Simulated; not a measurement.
## Cost against accuracy in the optics of BaF2 (Frankdicksonite)

Aim: to see which settings the spectrum of BaF2 (Frankdicksonite) depends on, and what each costs.

Method: DFT, PBE, plane-wave PAW, default files, scalar-relativistic, independent-particle optical response without local fields.

## (1) The structure

The structure is cubic, space group Fm-3m (No. 225). The conventional cell has a = 6.200 Å, b = 6.200 Å, c = 6.200 Å, α = 90.00°, β = 90.00°, γ = 90.00°. Nearest to Ba lie 8 F at 2.68 Å. Nearest to F lie 4 Ba at 2.68 Å. Farther neighbours and most contacts between anions are not listed.

## (2) Spectrum

The spectrum is a sum over vertical transitions between filled and empty bands at the fixed density, so many empty bands are needed.

The input, input.yaml:

```yaml
crystal:
  lattice:
    - [0.0, 3.10005, 3.10005]
    - [3.10005, 0.0, 3.10005]
    - [3.10005, 3.10005, 0.0]
  atoms:
    - { symbol: Ba, position: [0.0, 0.0, 0.0] }
    - { symbol: F, position: [0.75, 0.75, 0.75] }
    - { symbol: F, position: [0.25, 0.25, 0.25] }
kpoints:
  mp_grid: { grid: [7, 7, 7] }
scf:
  occupations: { method: fixed }
hamiltonian:
  xc: pbe
  pseudopotentials: { kind: paw }
output:
  optics:
    e_range: [0, 14]
    de: 0.05
    sigma: 0.1
    nscf_kmesh: { grid: [6, 6, 6] }
    bands: { spectra_wanted_up_to: 14 }
```

The run is started by

```
dft run input.yaml --threads 4 --pin off --max-ram 8192MiB --backend cpu --events-out ev --progress --plain --runs-dir out
```

Numbers of over 12 decimals in the logs are rounded to 6 here.

Output:

```text
[...]
Crystal: 3 atoms, lattice volume = 59.585 Å³
Basis set: ecut = 420 eV, 1211 PW (Γ)
Bands: 16, of which v1, the nominal top of the filled ones, is band 12 counted from 1 (11 counted from 0)
[...]
Space group: Fm-3m (ITA 225), of the structure as read, at distance tolerance 3.9e-5 Å
k-points: 20 of 343
[...]
preconditioner: auto → none  [insulator: Δε(μ)=6.844 eV  Ē_g=16.740 eV  n_scr=14 (ndim 8)  ℏωp=23.6 eV  f_vac=0.138  ε∞_Penn≈3.0]
[...]
SCF 1 converged in 10 iterations: F = -7572.404374 eV  dr2 = 1.36e-14
[...]
SCF converged after 10 iterations
Free energy (F): -7572.404374 eV
[...]
Fermi energy:    3.108638 eV
[...]
(head of the table of spectra)
# eps_inf(xx yy zz) = 2.516691 2.516691 2.516691
# eps_inf_bands = all
# eps_inf_summed_bands(xx yy zz) = 2.327180 2.327180 2.327180
# eps_inf_completed(xx yy zz) = 2.516691 2.516691 2.516691
# k_sum = mesh_cells
# eps2_relative_error = 0.0014
# eps_inf_relative_error = 0.0044
# f_sum_n_eff(xx yy zz) = 11.359071 11.359071 11.359071 of n_electrons = 24.000000
# f_sum_n_eff_momentum_only(xx yy zz) = 10.147781 10.147781 10.147781
# n_bands = 29
# n_bands_set_by = photon_energy
# valid_up_to_ev = 17.312198
# evaluated_top_ev = 45.350000
# all_electron_strengths = true
# band_completion = completed
# lanczos_steps = 13
# wanted_up_to_ev = 14.000000
# change_inside_cells = 0.0020 (estimated)
```

It took 3.8 s on 4 threads of Intel Xeon 6975P-C (Granite Rapids), shared host; peak memory 0.7 GiB; 14 s of CPU time.

Read-outs, printed or worked out from the files:

```
electronic dielectric constant ε∞, mean over x, y and z (by symmetry where fewer were run) : 2.517
absorption onset, first axis (α over 10⁴ cm⁻¹, or the direct gap if that lies higher)      : 6.926 eV
main peak of Im epsilon, first axis                                                        : 9.842 eV
least direct gap on the mesh                                                               : 6.926 eV
bands summed                                                                               : 29
spectra valid up to                                                                        : 17.31 eV
program's estimate of the k-sum error in Im epsilon                                        : 0.14 %
electrons in the f-sum                                                                     : 11.36
```

The Im ε, any direction has structure finer than the step of the table below, so its rows give means over 0.5 eV, whole bins alone (the curve runs from 0 to 14 eV). Peaks (eV: height): 8.90: 2.01, 9.85: 5.22, 11.85: 3.66, 12.75: 2.53.

Im ε, any direction against photon energy; means over each step:

photon energy (eV), Im ε, any direction and a bar:
```
      6.5       0.00 
      7.0       0.13 #
      7.5       0.43 ###
      8.0       0.86 ######
      8.5       0.99 #######
      9.0       1.54 ###########
      9.5       3.31 #######################
     10.0       4.28 ##############################
     10.5       3.65 ##########################
     11.0       2.27 ################
     11.5       1.51 ###########
     12.0       2.60 ##################
     12.5       1.96 ##############
     13.0       1.87 #############
     13.5       1.10 ########
```

## (3) Scissors of 0.4 eV

A scissors shift moves all empty bands up rigidly, as a cheap stand-in for the quasiparticle correction.

Edit input.yaml of step 2 so:

```diff
@@ -21,2 +21,3 @@
     sigma: 0.1
+    scissors: 0.4
     nscf_kmesh: { grid: [6, 6, 6] }
```

Output:

```text
[...]
Crystal: 3 atoms, lattice volume = 59.585 Å³
Basis set: ecut = 420 eV, 1211 PW (Γ)
Bands: 16, of which v1, the nominal top of the filled ones, is band 12 counted from 1 (11 counted from 0)
[...]
k-points: 20 of 343
[...]
SCF 1 converged in 10 iterations: F = -7572.404374 eV  dr2 = 1.36e-14
[...]
SCF converged after 10 iterations
Free energy (F): -7572.404374 eV
[...]
Fermi energy:    3.108638 eV
[...]
(head of the table of spectra)
# eps_inf(xx yy zz) = 2.472460 2.472460 2.472460
# eps_inf_bands = all
# eps_inf_summed_bands(xx yy zz) = 2.285495 2.285495 2.285495
# eps_inf_completed(xx yy zz) = 2.472460 2.472460 2.472460
# k_sum = mesh_cells
# eps2_relative_error = 0.0014
# eps_inf_relative_error = 0.0044
# f_sum_n_eff(xx yy zz) = 11.359071 11.359071 11.359071 of n_electrons = 24.000000
# f_sum_n_eff_momentum_only(xx yy zz) = 10.147781 10.147781 10.147781
# n_bands = 29
# n_bands_set_by = photon_energy
# valid_up_to_ev = 17.712198
# evaluated_top_ev = 45.750000
# all_electron_strengths = true
# band_completion = completed
# lanczos_steps = 13
# wanted_up_to_ev = 14.000000
# change_inside_cells = 0.0019 (estimated)
```

Elapsed: 3.8 s, on 4 threads; peak memory 0.74 GiB.

Numbers from this step:

```
electronic dielectric constant ε∞, mean over x, y and z (by symmetry where fewer were run) : 2.472
absorption onset, first axis (α over 10⁴ cm⁻¹, or the direct gap if that lies higher)      : 7.326 eV
main peak of Im epsilon, first axis                                                        : 10.24 eV
least direct gap on the mesh                                                               : 7.326 eV
spectra valid up to                                                                        : 17.71 eV
```

The Im ε has structure finer than the step of the table below, so its rows give means over 0.5 eV, whole bins alone (the curve runs from 0 to 14 eV). Peaks (eV: height): base run 8.90: 2.01, 9.85: 5.22, 11.85: 3.66, 12.75: 2.53; scissors of 0.4 eV 9.30: 2.01, 10.25: 5.22, 12.25: 3.66, 13.15: 2.53.

The runs together. The Im ε by photon energy; means over each step:

| photon energy (eV) | base run | scissors of 0.4 eV |
| --- | --- | --- |
| 6.5 | 2.7e-5 | 0 |
| 7.0 | 0.133 | 9.9e-4 |
| 7.5 | 0.427 | 0.195 |
| 8.0 | 0.860 | 0.497 |
| 8.5 | 0.994 | 0.932 |
| 9.0 | 1.54 | 1.10 |
| 9.5 | 3.31 | 1.58 |
| 10.0 | 4.28 | 3.98 |
| 10.5 | 3.65 | 4.01 |
| 11.0 | 2.27 | 3.47 |
| 11.5 | 1.51 | 1.98 |
| 12.0 | 2.60 | 1.93 |
| 12.5 | 1.96 | 2.19 |
| 13.0 | 1.87 | 2.18 |
| 13.5 | 1.10 | 1.65 |

ε∞ goes from 2.52 to 2.47, the least direct gap goes from 6.93 to 7.33 eV, the onset goes from 6.93 to 7.33 eV and the main peak goes from 9.84 to 10.2 eV, at about the same cost.

## (4) Scissors of 0.8 eV

Edit input.yaml of step 3 so:

```diff
@@ -21,3 +21,3 @@
     sigma: 0.1
-    scissors: 0.4
+    scissors: 0.8
     nscf_kmesh: { grid: [6, 6, 6] }
```

Output:

```text
[...]
Crystal: 3 atoms, lattice volume = 59.585 Å³
Basis set: ecut = 420 eV, 1211 PW (Γ)
Bands: 16, of which v1, the nominal top of the filled ones, is band 12 counted from 1 (11 counted from 0)
[...]
k-points: 20 of 343
[...]
SCF 1 converged in 10 iterations: F = -7572.404374 eV  dr2 = 1.36e-14
[...]
SCF converged after 10 iterations
Free energy (F): -7572.404374 eV
[...]
Fermi energy:    3.108638 eV
[...]
(head of the table of spectra)
# eps_inf(xx yy zz) = 2.430963 2.430963 2.430963
# eps_inf_bands = all
# eps_inf_summed_bands(xx yy zz) = 2.229349 2.229349 2.229349
# eps_inf_completed(xx yy zz) = 2.430963 2.430963 2.430963
# k_sum = mesh_cells
# eps2_relative_error = 0.0014
# eps_inf_relative_error = 0.0048
# f_sum_n_eff(xx yy zz) = 11.011031 11.011031 11.011031 of n_electrons = 24.000000
# f_sum_n_eff_momentum_only(xx yy zz) = 9.852958 9.852958 9.852958
# n_bands = 28
# n_bands_set_by = photon_energy
# valid_up_to_ev = 16.560722
# evaluated_top_ev = 44.050000
# all_electron_strengths = true
# band_completion = completed
# lanczos_steps = 13
# wanted_up_to_ev = 14.000000
# change_inside_cells = 0.0020 (estimated)
```

It took 3.6 s on 4 threads; peak memory 0.74 GiB.

Read-outs, printed or worked out from the files:

- electronic dielectric constant ε∞, mean over x, y and z (by symmetry where fewer were run): 2.431
- absorption onset, first axis (α over 10⁴ cm⁻¹, or the direct gap if that lies higher): 7.726 eV
- main peak of Im epsilon, first axis: 10.64 eV
- least direct gap on the mesh: 7.726 eV
- bands summed: 28
- spectra valid up to: 16.56 eV
- electrons in the f-sum: 11.01

The Im ε has structure finer than the step of the table below, so its rows give means over 0.5 eV, whole bins alone (the curve runs from 0 to 14 eV). Peaks (eV: height): base run 8.90: 2.01, 9.85: 5.22, 11.85: 3.66, 12.75: 2.53; scissors of 0.8 eV 9.70: 2.01, 10.65: 5.22, 12.65: 3.66, 13.55: 2.53.

The runs together. The Im ε by photon energy; means over each step:

| photon energy (eV) | base run | scissors of 0.8 eV |
| --- | --- | --- |
| 6.5 | 2.7e-5 | 0 |
| 7.0 | 0.133 | 0 |
| 7.5 | 0.427 | 0.00951 |
| 8.0 | 0.860 | 0.258 |
| 8.5 | 0.994 | 0.582 |
| 9.0 | 1.54 | 0.985 |
| 9.5 | 3.31 | 1.28 |
| 10.0 | 4.28 | 1.74 |
| 10.5 | 3.65 | 4.43 |
| 11.0 | 2.27 | 3.79 |
| 11.5 | 1.51 | 3.16 |
| 12.0 | 2.60 | 1.71 |
| 12.5 | 1.96 | 2.40 |
| 13.0 | 1.87 | 1.84 |
| 13.5 | 1.10 | 2.30 |

ε∞ goes from 2.52 to 2.43, the least direct gap goes from 6.93 to 7.73 eV, the onset goes from 6.93 to 7.73 eV and the main peak goes from 9.84 to 10.6 eV, at about the same cost.

## (5) Scissors of 1.2 eV

Edit input.yaml of step 4 so:

```diff
@@ -21,3 +21,3 @@
     sigma: 0.1
-    scissors: 0.8
+    scissors: 1.2
     nscf_kmesh: { grid: [6, 6, 6] }
```

Output:

```text
[...]
Crystal: 3 atoms, lattice volume = 59.585 Å³
Basis set: ecut = 420 eV, 1211 PW (Γ)
Bands: 16, of which v1, the nominal top of the filled ones, is band 12 counted from 1 (11 counted from 0)
[...]
k-points: 20 of 343
[...]
SCF 1 converged in 10 iterations: F = -7572.404374 eV  dr2 = 1.36e-14
[...]
SCF converged after 10 iterations
Free energy (F): -7572.404374 eV
[...]
Fermi energy:    3.108638 eV
[...]
(head of the table of spectra)
# eps_inf(xx yy zz) = 2.392094 2.392094 2.392094
# eps_inf_bands = all
# eps_inf_summed_bands(xx yy zz) = 2.193154 2.193154 2.193154
# eps_inf_completed(xx yy zz) = 2.392094 2.392094 2.392094
# k_sum = mesh_cells
# eps2_relative_error = 0.0014
# eps_inf_relative_error = 0.0049
# f_sum_n_eff(xx yy zz) = 11.011031 11.011031 11.011031 of n_electrons = 24.000000
# f_sum_n_eff_momentum_only(xx yy zz) = 9.852958 9.852958 9.852958
# n_bands = 28
# n_bands_set_by = photon_energy
# valid_up_to_ev = 16.960722
# evaluated_top_ev = 44.450000
# all_electron_strengths = true
# band_completion = completed
# lanczos_steps = 12
# wanted_up_to_ev = 14.000000
# change_inside_cells = 0.0017 (estimated)
```

Run time: 3.8 s. Hardware: 4 threads; peak memory 0.74 GiB; 13 s of CPU time.

This step gave:

| Quantity | Value |
| --- | --- |
| electronic dielectric constant ε∞, mean over x, y and z (by symmetry where fewer were run) | 2.392 |
| absorption onset, first axis (α over 10⁴ cm⁻¹, or the direct gap if that lies higher) | 8.126 eV |
| main peak of Im epsilon, first axis | 11.04 eV |
| least direct gap on the mesh | 8.126 eV |
| spectra valid up to | 16.96 eV |

The Im ε has structure finer than the step of the table below, so its rows give means over 0.5 eV, whole bins alone (the curve runs from 0 to 14 eV). Peaks (eV: height): base run 8.90: 2.01, 9.85: 5.22, 11.85: 3.66, 12.75: 2.53; scissors of 1.2 eV 10.10: 2.01, 11.05: 5.22, 13.05: 3.66.

The runs together. The Im ε by photon energy; means over each step:

| photon energy (eV) | base run | scissors of 1.2 eV |
| --- | --- | --- |
| 6.5 | 2.7e-5 | 0 |
| 7.0 | 0.133 | 0 |
| 7.5 | 0.427 | 0 |
| 8.0 | 0.860 | 0.0357 |
| 8.5 | 0.994 | 0.312 |
| 9.0 | 1.54 | 0.680 |
| 9.5 | 3.31 | 1.02 |
| 10.0 | 4.28 | 1.39 |
| 10.5 | 3.65 | 2.12 |
| 11.0 | 2.27 | 4.59 |
| 11.5 | 1.51 | 3.66 |
| 12.0 | 2.60 | 2.86 |
| 12.5 | 1.96 | 1.49 |
| 13.0 | 1.87 | 2.70 |
| 13.5 | 1.10 | 1.71 |

ε∞ goes from 2.52 to 2.39, the least direct gap goes from 6.93 to 8.13 eV, the onset goes from 6.93 to 8.13 eV and the main peak goes from 9.84 to 11.0 eV, at about the same cost.

## (6) Scissors of 1.6 eV

Edit input.yaml of step 5 so:

```diff
@@ -21,3 +21,3 @@
     sigma: 0.1
-    scissors: 1.2
+    scissors: 1.6
     nscf_kmesh: { grid: [6, 6, 6] }
```

Output:

```text
[...]
Crystal: 3 atoms, lattice volume = 59.585 Å³
Basis set: ecut = 420 eV, 1211 PW (Γ)
Bands: 16, of which v1, the nominal top of the filled ones, is band 12 counted from 1 (11 counted from 0)
[...]
k-points: 20 of 343
[...]
SCF 1 converged in 10 iterations: F = -7572.404374 eV  dr2 = 1.36e-14
[...]
SCF converged after 10 iterations
Free energy (F): -7572.404374 eV
[...]
Fermi energy:    3.108638 eV
[...]
(head of the table of spectra)
# eps_inf(xx yy zz) = 2.354947 2.354947 2.354947
# eps_inf_bands = all
# eps_inf_summed_bands(xx yy zz) = 2.142580 2.142580 2.142580
# eps_inf_completed(xx yy zz) = 2.354947 2.354947 2.354947
# k_sum = mesh_cells
# eps2_relative_error = 0.0015
# eps_inf_relative_error = 0.0044
# f_sum_n_eff(xx yy zz) = 10.686066 10.686066 10.686066 of n_electrons = 24.000000
# f_sum_n_eff_momentum_only(xx yy zz) = 9.591186 9.591186 9.591186
# n_bands = 27
# n_bands_set_by = photon_energy
# valid_up_to_ev = 16.766872
# evaluated_top_ev = 44.000000
# all_electron_strengths = true
# band_completion = completed
# lanczos_steps = 13
# wanted_up_to_ev = 14.000000
# change_inside_cells = 0.0013 (estimated)
```

Run time: 3.5 s. Hardware: 4 threads; peak memory 0.75 GiB; 12 s of CPU time.

This step gave:

```
electronic dielectric constant ε∞, mean over x, y and z (by symmetry where fewer were run) : 2.355
absorption onset, first axis (α over 10⁴ cm⁻¹, or the direct gap if that lies higher)      : 8.526 eV
main peak of Im epsilon, first axis                                                        : 11.44 eV
least direct gap on the mesh                                                               : 8.526 eV
bands summed                                                                               : 27
spectra valid up to                                                                        : 16.77 eV
program's estimate of the k-sum error in Im epsilon                                        : 0.15 %
electrons in the f-sum                                                                     : 10.69
```

The Im ε has structure finer than the step of the table below, so its rows give means over 0.5 eV, whole bins alone (the curve runs from 0 to 14 eV). Peaks (eV: height): base run 8.90: 2.01, 9.85: 5.22, 11.85: 3.66, 12.75: 2.53; scissors of 1.6 eV 10.50: 2.01, 11.45: 5.22, 13.45: 3.66.

The runs together. Table of Im ε by photon energy; means over each step:

| photon energy (eV) | base run | scissors of 1.6 eV |
| --- | --- | --- |
| 6.5 | 2.7e-5 | 0 |
| 7.0 | 0.133 | 0 |
| 7.5 | 0.427 | 0 |
| 8.0 | 0.860 | 0 |
| 8.5 | 0.994 | 0.0786 |
| 9.0 | 1.54 | 0.366 |
| 9.5 | 3.31 | 0.775 |
| 10.0 | 4.28 | 1.01 |
| 10.5 | 3.65 | 1.47 |
| 11.0 | 2.27 | 2.64 |
| 11.5 | 1.51 | 4.52 |
| 12.0 | 2.60 | 3.65 |
| 12.5 | 1.96 | 2.58 |
| 13.0 | 1.87 | 1.39 |
| 13.5 | 1.10 | 2.79 |

ε∞ goes from 2.52 to 2.35, the least direct gap goes from 6.93 to 8.53 eV, the onset goes from 6.93 to 8.53 eV and the main peak goes from 9.84 to 11.4 eV, at about the same cost.

## (7) Scissors of 2 eV

Edit input.yaml of step 6 so:

```diff
@@ -21,3 +21,3 @@
     sigma: 0.1
-    scissors: 1.6
+    scissors: 2.0
     nscf_kmesh: { grid: [6, 6, 6] }
```

Output:

```text
[...]
Crystal: 3 atoms, lattice volume = 59.585 Å³
Basis set: ecut = 420 eV, 1211 PW (Γ)
Bands: 16, of which v1, the nominal top of the filled ones, is band 12 counted from 1 (11 counted from 0)
[...]
k-points: 20 of 343
[...]
SCF 1 converged in 10 iterations: F = -7572.404374 eV  dr2 = 1.36e-14
[...]
SCF converged after 10 iterations
Free energy (F): -7572.404374 eV
[...]
Fermi energy:    3.108638 eV
[...]
(head of the table of spectra)
# eps_inf(xx yy zz) = 2.320853 2.320853 2.320853
# eps_inf_bands = all
# eps_inf_summed_bands(xx yy zz) = 2.092561 2.092561 2.092561
# eps_inf_completed(xx yy zz) = 2.320853 2.320853 2.320853
# k_sum = mesh_cells
# eps2_relative_error = 0.0015
# eps_inf_relative_error = 0.0042
# f_sum_n_eff(xx yy zz) = 10.355049 10.355049 10.355049 of n_electrons = 24.000000
# f_sum_n_eff_momentum_only(xx yy zz) = 9.328308 9.328308 9.328308
# n_bands = 26
# n_bands_set_by = photon_energy
# valid_up_to_ev = 15.864331
# evaluated_top_ev = 42.500000
# all_electron_strengths = true
# band_completion = completed
# lanczos_steps = 14
# wanted_up_to_ev = 14.000000
# change_inside_cells = 0.0012 (estimated)
```

It took 3.4 s on 4 threads; peak memory 0.71 GiB; 12 s of CPU time.

This step gave:

| Property | Result |
| --- | --- |
| electronic dielectric constant ε∞, mean over x, y and z (by symmetry where fewer were run) | 2.321 |
| absorption onset, first axis (α over 10⁴ cm⁻¹, or the direct gap if that lies higher) | 8.926 eV |
| main peak of Im epsilon, first axis | 11.84 eV |
| least direct gap on the mesh | 8.926 eV |
| bands summed | 26 |
| spectra valid up to | 15.86 eV |
| electrons in the f-sum | 10.36 |

The Im ε has structure finer than the step of the table below, so its rows give means over 0.5 eV, whole bins alone (the curve runs from 0 to 14 eV). Peaks (eV: height): base run 8.90: 2.01, 9.85: 5.22, 11.85: 3.66, 12.75: 2.53; scissors of 2 eV 10.90: 2.01, 11.85: 5.22, 13.85: 3.66.

The runs together. The Im ε by photon energy; means over each step:

| photon energy (eV) | base run | scissors of 2 eV |
| --- | --- | --- |
| 6.5 | 2.7e-5 | 0 |
| 7.0 | 0.133 | 0 |
| 7.5 | 0.427 | 0 |
| 8.0 | 0.860 | 0 |
| 8.5 | 0.994 | 2.8e-5 |
| 9.0 | 1.54 | 0.133 |
| 9.5 | 3.31 | 0.427 |
| 10.0 | 4.28 | 0.860 |
| 10.5 | 3.65 | 0.993 |
| 11.0 | 2.27 | 1.54 |
| 11.5 | 1.51 | 3.31 |
| 12.0 | 2.60 | 4.28 |
| 12.5 | 1.96 | 3.65 |
| 13.0 | 1.87 | 2.27 |
| 13.5 | 1.10 | 1.51 |

ε∞ goes from 2.52 to 2.32, the least direct gap goes from 6.93 to 8.93 eV, the onset goes from 6.93 to 8.93 eV and the main peak goes from 9.84 to 11.8 eV, at about the same cost.

## (8) Runs side by side

Times are for 4 threads of Intel Xeon 6975P-C (Granite Rapids), shared host. Results by setting:

| no. | run | absorption onset, first axis (α over 10⁴ cm⁻¹, or the direct gap if that lies higher) (eV) | electronic dielectric constant ε∞, mean over x, y and z (by symmetry where fewer were run) | main peak of Im epsilon, first axis (eV) | time | memory (GiB) |
| --- | --- | --- | --- | --- | --- | --- |
| 1 | spectrum | 6.926 | 2.517 | 9.842 | 3.8 s | 0.70 |
| 2 | scissors of 0.4 eV | 7.326 | 2.472 | 10.24 | 3.8 s | 0.74 |
| 3 | scissors of 0.8 eV | 7.726 | 2.431 | 10.64 | 3.6 s | 0.74 |
| 4 | scissors of 1.2 eV | 8.126 | 2.392 | 11.04 | 3.8 s | 0.74 |
| 5 | scissors of 1.6 eV | 8.526 | 2.355 | 11.44 | 3.5 s | 0.75 |
| 6 | scissors of 2 eV | 8.926 | 2.321 | 11.84 | 3.4 s | 0.71 |

## (9) Outcome

* electronic dielectric constant ε∞, mean over x, y and z (by symmetry where fewer were run) (independent particles): 2.52
* absorption onset, first axis (α over 10⁴ cm⁻¹, or the direct gap if that lies higher): 6.93 eV
* main peak of Im epsilon, first axis: 9.84 eV

ε∞ moves most in “scissors of 2 eV” (-8 %), “scissors of 1.6 eV” (-6 %) and “scissors of 1.2 eV” (-5 %). Absorption passes 10⁴ cm⁻¹ from the direct gap on, 6.93 eV, in the ultraviolet, so the visible is passed. Across the runs of step 8 the absorption onset, first axis (α over 10⁴ cm⁻¹, or the direct gap if that lies higher) runs from 6.93 eV (spectrum) to 8.93 eV (scissors of 2 eV). Excitons and phonon-assisted transitions are missing, and so are local fields; PBE gaps are as a rule too small, which pulls the onset down and ε∞ up. In the base run ε includes the program's bounded estimate of what the bands above those summed add. Spin-orbit coupling is left out although heavy atoms are present.

[Logs are printed without paths, hosts, clocks, repeated set-up lines and the standing remarks that a program may print on its own settings, such as how far it seeks lower states.]

[Hosts, paths, dates, database ids (printed as entryN), source tags and the programs' standing remarks are cut or masked in the printed files.]
